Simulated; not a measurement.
Entries from a set of simulations; values are calculated unless marked as measured.

YbPd (Pm-3m): from the cell to its phonons. It takes space group Pm-3m (No. 221, cubic). Conventional cell: a = 3.424 Å, b = 3.424 Å, c = 3.424 Å, α = 90.00°, β = 90.00°, γ = 90.00°. Yb has 8 Pd at 2.97 Å nearest. Nearest to Pd lie 8 Yb at 2.97 Å. Farther neighbours are not listed. The calculation used DFT PBEsol, scalar-relativistic, plane waves, PAW, with cutoff 420 eV, 10×10×10 k-mesh, 2×2×2 q-mesh, Methfessel-Paxton occupations, smearing width 0.15 eV in one of its runs. The space group after relaxation (within 0.01 Å) is Pm-3m and the volume per atom is 20.1 Å³. The electronic character is no gap on this mesh. The highest optical mode at the zone centre (no LO-TO term) is 116 cm⁻¹. The lowest optical zone-centre mode is 116 cm⁻¹ and the lowest mode on the q mesh (acoustic modes at Γ apart) is 37.7 cm⁻¹. The highest frequency on the path or at a solved wavevector is 129 cm⁻¹, the zero-point energy per atom is 16.1 meV and the heat capacity at 300 K is 24.5 J/(mol atoms K). The vibrational entropy at 300 K is 48.7 J/(mol atoms K). The Debye temperature (second moment) is 170 K and the imaginary modes on the 2×2×2 q mesh are none. It took 3 runs, 1.9 min in all on 8 threads of Arm Neoverse N1, shared host (the runs of this entry). The structure is a minimum as far as tested: no mode is imaginary at the 4 irreducible wavevectors of the 2×2×2 mesh, and the softest away from the acoustic zeros lies at 38 cm⁻¹. The optical modes at Γ form one degenerate level at 116 cm⁻¹. With no gap, or one that is small against the smearing, the frequencies hang on the k mesh and the smearing, most of all near Kohn anomalies. The phonon runs are without spin polarisation, although Yb often carries a moment. The 4f shell is treated without a U, so valence and screening may be off. Spin-orbit coupling is left out, which can matter for the heavy elements here. The q mesh stands for a supercell only 6.8 Å across, so branches between the solved wavevectors are rough. These are harmonic frequencies at zero temperature: anharmonic shifts, linewidths and thermal expansion are left out.

```xyz
2
Lattice="3.4239 0.0000 0.0000 0.0000 3.4239 0.0000 0.0000 0.0000 3.4239" Properties=species:S:1:pos:R:3 pbc="T T T"
Yb    1.7119    1.7119    1.7119
Pd    0.0000    0.0000    0.0000
```

[Logs are printed without paths, hosts, clocks, repeated set-up lines and the standing remarks that a program may print on its own settings, such as how far it seeks lower states.]

[Hosts, paths, dates, database ids (printed as entryN), source tags and the programs' standing remarks are cut or masked in the printed files.]
